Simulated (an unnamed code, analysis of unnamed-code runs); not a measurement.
**The self-interstitial Ga_i (4-fold void) in GaN (F-43m) at charge +3**

Aim: the structure, spin and electronic states of Ga_i (4-fold void) in GaN (F-43m) with charge +3. The model is a cell of 54 host atoms with 1 Ga put in.

Method: plane-wave PAW DFT, PBE; relaxation and single points of a defect supercell at fixed charge in a uniform background, in the unnamed code.

## Step 1: Set-up

The cell holds 55 atoms: 28 Ga and 27 N. Cell: a = 9.650 Å, b = 9.650 Å, c = 9.650 Å, α = 60.0°, β = 60.0°, γ = 60.0°. It derives from GaN (space group F-43m). Nearest the centre at fractional (0.167, 0.833, 0.833): Ga55 at 0.00 Å, N18 at 1.97 Å, N36 at 1.97 Å, N6 at 1.97 Å, N14 at 1.97 Å, Ga35 at 2.27 Å, Ga23 at 2.27 Å, Ga13 at 2.27 Å. The cell carries charge +3.

Structure file:

```xyz
55
Lattice="0.0000 6.8233 6.8233 6.8233 0.0000 6.8233 6.8233 6.8233 0.0000" Properties=species:S:1:pos:R:3 pbc="T T T"
Ga    0.0000    0.0000    0.0000
N     1.1372    1.1372    1.1372
Ga    2.2744    2.2744    0.0000
N     3.4116    3.4116    1.1372
Ga    4.5488    4.5488    0.0000
N     5.6861    5.6861    1.1372
Ga    2.2744    0.0000    2.2744
N     3.4116    1.1372    3.4116
Ga    4.5488    2.2744    2.2744
N     5.6861    3.4116    3.4116
Ga    6.8233    4.5488    2.2744
N     7.9605    5.6861    3.4116
Ga    4.5488    0.0000    4.5488
N     5.6861    1.1372    5.6861
Ga    6.8233    2.2744    4.5488
N     7.9605    3.4116    5.6861
Ga    9.0977    4.5488    4.5488
N    10.2349    5.6861    5.6861
Ga    0.0000    2.2744    2.2744
N     1.1372    3.4116    3.4116
Ga    2.2744    4.5488    2.2744
N     3.4116    5.6861    3.4116
Ga    4.5488    6.8233    2.2744
N     5.6861    7.9605    3.4116
Ga    2.2744    2.2744    4.5488
N     3.4116    3.4116    5.6861
Ga    4.5488    4.5488    4.5488
N     5.6861    5.6861    5.6861
Ga    6.8233    6.8233    4.5488
N     7.9605    7.9605    5.6861
Ga    4.5488    2.2744    6.8233
N     5.6861    3.4116    7.9605
Ga    6.8233    4.5488    6.8233
N     7.9605    5.6861    7.9605
Ga    9.0977    6.8233    6.8233
N    10.2349    7.9605    7.9605
Ga    0.0000    4.5488    4.5488
N     1.1372    5.6861    5.6861
Ga    2.2744    6.8233    4.5488
N     3.4116    7.9605    5.6861
Ga    4.5488    9.0977    4.5488
N     5.6861   10.2349    5.6861
Ga    2.2744    4.5488    6.8233
N     3.4116    5.6861    7.9605
Ga    4.5488    6.8233    6.8233
N     5.6861    7.9605    7.9605
Ga    6.8233    9.0977    6.8233
N     7.9605   10.2349    7.9605
Ga    4.5488    4.5488    9.0977
N     5.6861    5.6861   10.2349
Ga    6.8233    6.8233    9.0977
N     7.9605    7.9605   10.2349
Ga    9.0977    9.0977    9.0977
N    10.2349   10.2349   10.2349
Ga   11.3721    6.8233    6.8233
```

Known beforehand: the electronic dielectric constant, 6.00, and the static one, 10.56, computed on the host (DFPT, PBEsol, on the r2SCAN cell), and a cell off the functional's own equilibrium shifts the ionic part.

The cell's shortest repeat is 9.6 Å.

## Step 2: Relaxing the atoms, PBE

Each atom starts 0.05 Å or so off its site in a random direction: a symmetric start keeps its symmetry, and would miss off-centre moves and Jahn–Teller distortions. Forces are taken at the zone centre alone. The cell holds 3 electrons fewer than the neutral one, with a uniform background that keeps it neutral on the whole.

qp3.relax_smeared/input.yaml

```yaml
crystal:
  lattice:
    - [0.0, 2.27442012, 2.27442012]
    - [2.27442012, 0.0, 2.27442012]
    - [2.27442012, 2.27442012, 0.0]
  atoms:
    - { symbol: Ga, position: [0.0, 0.0, 0.0] }
    - { symbol: "N", position: [0.25, 0.25, 0.25] }
  supercell: [3, 3, 3]
  defects:
    - { interstitial: { symbol: Ga, position: [0.166667, 0.833333, 0.833333] } }
total_charge: 3
basis:
  ecutwfc: 420
  xc_grid: 2
hamiltonian:
  xc: pbe
  pseudopotentials: { kind: paw, paw: { folder: soft_1 } }
kpoints:
  mp_grid: { grid: [1, 1, 1] }
scf:
  occupations: { method: fermi_dirac, width: 0.01 }
  max_iter: 80
output:
  forces: true
  charged_corrections: { epsilon: 6.0, static_epsilon: 10.56 }
relax:
  f_tol: 0.01
  max_steps: 80
  random_displacement: { amplitude: 0.05, seed: 770 }
checkpoint:
  write: "../qp3.relax_smeared.run"
  compress: false
  write_wavefunctions: true
  write_every: 100000
```

On the command line:

```bash
> dft run input.yaml --threads 4 --pin off --max-ram 11304MiB --backend cpu --events-out ev --progress --plain --runs-dir out
```

Numbers of over 12 decimals in the logs are rounded to 6 here.

The log of the run:

```text
[... repeated set-up lines and file paths are left out, and long positions are rounded to six places ...]
Engine: dft, aarch64-unknown-linux-gnu
Pseudopotentials: kind: paw
Pseudopotential: Ga, paw, valence charge 13, recommended cutoff 420 eV (normal), soft_1/Ga.paw
Pseudopotential: N, paw, valence charge 5, recommended cutoff 420 eV (normal), soft_1/N.paw
Functional definition: PBE
  parameter kappa = 0.804
  parameter beta = 0.066725
  exchange = pbe_x(kappa = kappa, mu = beta*pi^2/3)
  correlation = pbe_c(beta = beta)
Crystal: 55 atoms, lattice volume = 635.339 Å³
Basis set: ecut = 420 eV, 12387 PW (Γ), exchange–correlation on 144×144×144 points (8 copies of the dense FFT grid, shifted against one another)
Bands: 303, of which v1, the nominal top of the filled ones, is band 248 counted from 1 (247 counted from 0)
Symmetry: 1 space group operations
k-points: 1
Non-local potential: Ga, projectors of the file, l = 0: 2, l = 1: 2, l = 2: 3, l = 3: 1
Non-local potential: N, projectors of the file, l = 0: 2, l = 1: 2, l = 2: 1
PAW form: soft (Blöchl's): semilocal exchange-correlation on the pseudo side does not see the compensation charge
PAW one-centre angular grid: Ga, 590 points (default); XC on 64 Gauss nodes
PAW one-centre angular grid: N, 110 points (default); XC on 64 Gauss nodes
Initial density: superposition of atomic densities (chi_scale 0.1, normalization cell, long waves kept (reshape's long-wave potential 0.20 eV rms))
Initial wavefunctions: pseudopotential atomic-orbital guess
Functional: x = pbe(κ = 0.804, μ = 0.219515), c = pbe(β = 0.066725)
SCF iter   1: F=—  HF=-116357.066452 eV  |F-HF|=—  |Δ(HF+E_count)|=         —  Δρ=1.30e-1  dr2=8.36e1  ethr=3.10e-3  ⟨swp⟩=4.0  Hψ=941  notcnv=0  defer=21
preconditioner: auto → Resta (q_TF=auto, 2.618 Å⁻¹)  ε∞=4.7  [insulator: Δε(μ)=1.232 eV  Ē_g=17.019 eV  σ=0.010 eV  W_gap=1.00  n_scr=180 (ndim 8)  ℏωp=32.8 eV  f_vac=0.000  D(μ)=0.00/eV (n_scr^D=0)  ε∞_Penn≈4.7]
SCF iter   2: F=—  HF=-116336.273765 eV  |F-HF|=—  |Δ(HF+E_count)|=    2.08e1  Δρ=5.89e-2  dr2=1.73e1  ethr=3.10e-3  ⟨swp⟩=2.0  Hψ=593  notcnv=0  defer=50
SCF iter   3: F=—  HF=-116331.165602 eV  |F-HF|=—  |Δ(HF+E_count)|=    5.11e0  Δρ=1.55e-2  dr2=1.17e0  ethr=3.10e-3  ⟨swp⟩=2.0  Hψ=361  notcnv=0  defer=50
SCF iter   4: F=—  HF=-116330.926390 eV  |F-HF|=—  |Δ(HF+E_count)|=   2.39e-1  Δρ=9.03e-3  dr2=7.28e-1  ethr=2.35e-4  ⟨swp⟩=2.0  Hψ=602  notcnv=0  defer=50
SCF iter   5: F=—  HF=-116330.917056 eV  |F-HF|=—  |Δ(HF+E_count)|=   9.33e-3  Δρ=4.09e-3  dr2=7.95e-2  ethr=1.47e-4  ⟨swp⟩=3.0  Hψ=457  notcnv=0  defer=50
SCF iter   6: F=—  HF=-116330.942888 eV  |F-HF|=—  |Δ(HF+E_count)|=   2.58e-2  Δρ=1.26e-3  dr2=9.29e-3  ethr=1.60e-5  ⟨swp⟩=2.0  Hψ=506  notcnv=0  defer=50
SCF iter   7: F=—  HF=-116330.950886 eV  |F-HF|=—  |Δ(HF+E_count)|=   8.00e-3  Δρ=5.04e-4  dr2=1.30e-3  ethr=1.87e-6  ⟨swp⟩=2.0  Hψ=506  notcnv=0  defer=50
SCF iter   8: F=—  HF=-116330.950482 eV  |F-HF|=—  |Δ(HF+E_count)|=   4.04e-4  Δρ=1.37e-4  dr2=8.90e-5  ethr=2.62e-7  ⟨swp⟩=3.0  Hψ=508  notcnv=0  defer=50
SCF iter   9: F=—  HF=-116330.950698 eV  |F-HF|=—  |Δ(HF+E_count)|=   2.16e-4  Δρ=5.27e-5  dr2=3.45e-5  ethr=1.79e-8  ⟨swp⟩=2.0  Hψ=502  notcnv=0  defer=50
SCF iter  10: F=-116330.950704 eV  HF=-116330.950705 eV  |F-HF|=1.42e-6  |Δ(HF+E_count)|=   7.19e-6  Δρ=1.53e-5  dr2=1.21e-6  ethr=5.04e-10  ⟨swp⟩=3.0  Hψ=1261  notcnv=0
SCF 1 converged in 10 iterations: F = -116330.950704 eV  dr2 = 1.21e-6
  greatest PAW one-centre occupation: 0.996 electrons in one spin orbital (limit 2), on the Ga atom at site 12 (counted from 0), in its partial waves of l = 2
relax step   1: F+E_penalty+E_count = -116330.95070406 eV  Δ(F+E_penalty+E_count) = +0.000e0 eV  max|allowed force component| = 7.640e0 eV/Å  Δτ_max = 0.0000 Å  (10 SCF iters, dr2 threshold 2.50e-6 eV, accepted)
[... the SCF cycles and remarks between the steps are left out from here to the last step ...]
relax step   2: F+E_penalty+E_count = -116335.77010895 eV  Δ(F+E_penalty+E_count) = -4.819e0 eV  max|allowed force component| = 2.826e0 eV/Å  Δτ_max = 0.1665 Å  (7 SCF iters, dr2 threshold 1.00e-4 eV, accepted)
relax step   3: F+E_penalty+E_count = -116336.62424716 eV  Δ(F+E_penalty+E_count) = -8.541e-1 eV  max|allowed force component| = 2.010e-1 eV/Å  Δτ_max = 0.1078 Å  (6 SCF iters, dr2 threshold 1.00e-4 eV, accepted)
relax step   4: F+E_penalty+E_count = -116336.63908363 eV  Δ(F+E_penalty+E_count) = -1.484e-2 eV  max|allowed force component| = 2.868e-2 eV/Å  Δτ_max = 0.0187 Å  (6 SCF iters, dr2 threshold 2.53e-6 eV, accepted)
SCF iter   1: F=—  HF=-116336.638922 eV  |F-HF|=—  |Δ(HF+E_count)|=         —  Δρ=2.12e-4  dr2=1.95e-4  ethr=3.64e-7  ⟨swp⟩=4.0  Hψ=747  notcnv=0  defer=50
SCF iter   2: F=—  HF=-116336.638873 eV  |F-HF|=—  |Δ(HF+E_count)|=   4.91e-5  Δρ=1.04e-4  dr2=5.12e-5  ethr=3.93e-8  ⟨swp⟩=2.0  Hψ=369  notcnv=0  defer=50
SCF iter   3: F=—  HF=-116336.639341 eV  |F-HF|=—  |Δ(HF+E_count)|=   4.68e-4  Δρ=1.71e-5  dr2=1.75e-6  ethr=1.03e-8  ⟨swp⟩=2.0  Hψ=501  notcnv=0  defer=50
SCF iter   4: F=—  HF=-116336.639341 eV  |F-HF|=—  |Δ(HF+E_count)|=   8.46e-7  Δρ=7.78e-6  dr2=4.02e-7  ethr=3.54e-10  ⟨swp⟩=3.0  Hψ=505  notcnv=0  defer=50
iter 5 did not close the SCF: its close was put off for the readings that it lacked (scf_convergence_deferred on its scf_iter line)
SCF iter   5: F=-116336.639341 eV  HF=-116336.639341 eV  |F-HF|=1.18e-8  |Δ(HF+E_count)|=   2.91e-9  Δρ=2.05e-6  dr2=4.33e-8  ethr=8.10e-11  ⟨swp⟩=2.0  Hψ=501  notcnv=0  defer=50
SCF iter   6: F=-116336.639341 eV  HF=-116336.639341 eV  |F-HF|=9.46e-10  |Δ(HF+E_count)|=   1.15e-9  Δρ=5.98e-7  dr2=4.58e-9  ethr=8.72e-12  ⟨swp⟩=1.0  Hψ=808  notcnv=0
SCF 5 converged in 6 iterations: F = -116336.639341 eV  dr2 = 4.58e-9
relax step   5: F+E_penalty+E_count = -116336.63934061 eV  Δ(F+E_penalty+E_count) = -2.570e-4 eV  max|allowed force component| = 2.167e-3 eV/Å  Δτ_max = 0.0020 Å  (6 SCF iters, accepted)
NSCF: frozen V_eff on 1 k-points
the band table was solved once a step of the walk had ended and its energy, with any forces and stress, was formed, with the checks that follow a solve (1145 applications of the Hamiltonian). They found nothing against the state; [...]
SCF converged after 6 iterations
Free energy (F): -116336.639341 eV
Harris-Foulkes:  -116336.639341 eV  (|F-HF|=9.46e-10)
Internal energy: -116336.639341 eV  (E = F + TS)
E sigma→0 (E₀):  -116336.639341 eV
Fermi energy:    10.370775 eV
--- Per-component energies (eV) ---
  E_band       = -198.020812
  E_kinetic    = 6587.138866
  E_local      = -39840.359264  (includes V_loc(G=0)·N_el)
  E_nonlocal   = -1564.398889
  E_hartree    = 25192.989959
  E_xc         = -3328.633109
  E_vxc        = -3543.617560  (∫ρ·V_xc dr)
  E_paw        = -59378.327397  (= ΣΔE_a)
  E_vpaw       = -12222.783497  (= ΣTr[D̂ρ^β])
  E_aug_tail   = 0.019057  (compensation charges beyond the density's cutoff)
  E_ewald      = -44005.068563
  E_smearing   = -0.000000  (= −TS)
  E_closure    = -0.000000  (closes the sum)
  E_deformation_potential = 53.894229  (in the stress; not in F)
  Σ components = -116336.639341   (vs F -116336.639341, Δ=0.00e0)
--- Forces (eV/Å), atoms counted from 1 ---
  atom   1  Ga    -0.00077197    -0.00002103    -0.00008891
  atom   2  N     -0.00037024    -0.00023259    -0.00012691
  [... 2 atoms left out ...]
  atom   5  Ga    -0.00001471     0.00108841     0.00007887
  atom   6  N     -0.00201517     0.00192033    -0.00216665
  [... 6 atoms left out ...]
  atom  13  Ga     0.00012774     0.00022797     0.00108273
  atom  14  N     -0.00206048    -0.00215906     0.00185704
  [... 3 atoms left out ...]
  atom  18  N      0.00176766     0.00185768     0.00190690
  [... 4 atoms left out ...]
  atom  23  Ga    -0.00001976     0.00005350    -0.00058538
  [... 7 atoms left out ...]
  atom  31  Ga     0.00000855    -0.00106328     0.00000263
  [... 3 atoms left out ...]
  atom  35  Ga     0.00120450    -0.00016800    -0.00026604
  atom  36  N      0.00205687    -0.00196327    -0.00200586
  [... 18 atoms left out ...]
  atom  55  Ga    -0.00018024     0.00042459     0.00036332
  max |Σ_I F_I| component: 3.35e-6 eV/Å
--- Charged-cell corrections in eV (Makov–Payne, q = +3.000 e, ε = 10.560) ---
  F (periodic)     = -116336.639341  (uncorrected; the corrections below are reported, never added to it)
  E_corr1          = +2.061602  (monopole, q²α_M/2εL)
  F Makov-Payne    = -116334.577739  (F + E_corr1; no measured alignment; for a localised charge, not one spread in a band: unchecked)
  no potential alignment in this run, which stands beside a crystal: run the host's input off dft write-host-input, and read the two finished runs by dft place-levels (neither reads a slab, a wire or a sheet, whose cell leaves a vacuum)
--- Band table (eV) ---
  k-point 0: bands = ["-6.4918", "-6.1617", "-6.1617", "-6.1617", [... 295 left out ...] "18.1680", "18.3416", "18.7799", "19.2223"]
--- Relaxed structure (5 steps of the walk, 5 accepted, 0 SCFs on fresh bases) ---
  F+E_penalty+E_count = -116336.63934061 eV   max|allowed force component| = 2.167e-3 eV/Å
  atoms:
    - { symbol: Ga, position: [-0.018201, 0.017358, 0.018407] }
    - { symbol: N, position: [0.083962, 0.085208, 0.086256] }
    [... 2 atoms left out ...]
    - { symbol: Ga, position: [-0.018205, 0.017361, 0.650002] }
    - { symbol: N, position: [0.084892, 0.076482, 0.753097] }
    [... 6 atoms left out ...]
    - { symbol: Ga, position: [-0.018206, 0.648955, 0.018405] }
    - { symbol: N, position: [0.084891, 0.752049, 0.077531] }
    [... 3 atoms left out ...]
    - { symbol: N, position: [0.084888, 0.752051, 0.753097] }
    [... 4 atoms left out ...]
    - { symbol: Ga, position: [0.350195, 0.017357, 0.650008] }
    [... 7 atoms left out ...]
    - { symbol: Ga, position: [0.350198, 0.648958, 0.018407] }
    [... 3 atoms left out ...]
    - { symbol: Ga, position: [0.350205, 0.648958, 0.650001] }
    - { symbol: N, position: [0.409318, 0.752050, 0.753098] }
    [... 18 atoms left out ...]
    - { symbol: Ga, position: [0.165990, 0.833158, 0.834208] }
```

Elapsed: 31 s, on 4 threads of Arm Neoverse V1, shared host; peak memory 1 GiB.

Relaxation path:

```
step  energy less that of the first step (eV)  largest force component (eV/Å)
   1                                   0.0000                          7.6404
   2                                  -4.8194                          2.8257
   3                                  -5.6735                          0.2010
   4                                  -5.6884                          0.0287
   5                                  -5.6886                          0.0022
```

The atoms that moved most (Å, from the sites as typed, ahead of the random displacement, the mean shift of all atoms taken out):

```
atom      dx      dy      dz  length
Ga13   0.000   0.000  -0.239   0.239
 Ga5   0.000  -0.239   0.000   0.239
Ga35  -0.239   0.000   0.000   0.239
Ga31   0.000   0.239   0.000   0.239
 Ga1   0.239   0.000   0.000   0.239
Ga23   0.000   0.000   0.239   0.239
 N36   0.030  -0.030  -0.030   0.053
  N6  -0.030   0.030  -0.030   0.053
```

The largest force component ends at 0.0022 eV/Å, within the tolerance of 0.01 eV/Å. The energy fell by 5.69 eV, counted from the randomly displaced start.

Neighbours of Ga55 at the end:

```
atom  distance (Å)
 N18         1.917
 N14         1.917
  N6         1.917
 N36         1.917
Ga13         2.514
 Ga1         2.514
 Ga5         2.514
Ga23         2.514
Ga35         2.514
Ga31         2.514
```

[end of part 1 of 2]

[Logs are printed without paths, hosts, clocks, repeated set-up lines and the standing remarks that a program may print on its own settings, such as how far it seeks lower states.]

[Hosts, paths, dates, database ids (printed as entryN), source tags and the programs' standing remarks are cut or masked in the printed files.]

[A defect's name tells the site on which it was built; relaxed atoms can leave that site.]

[For some hosts the program warned that the k-mesh of the response run may be too coarse for force constants and the static dielectric constant; such warnings are not shown here.]
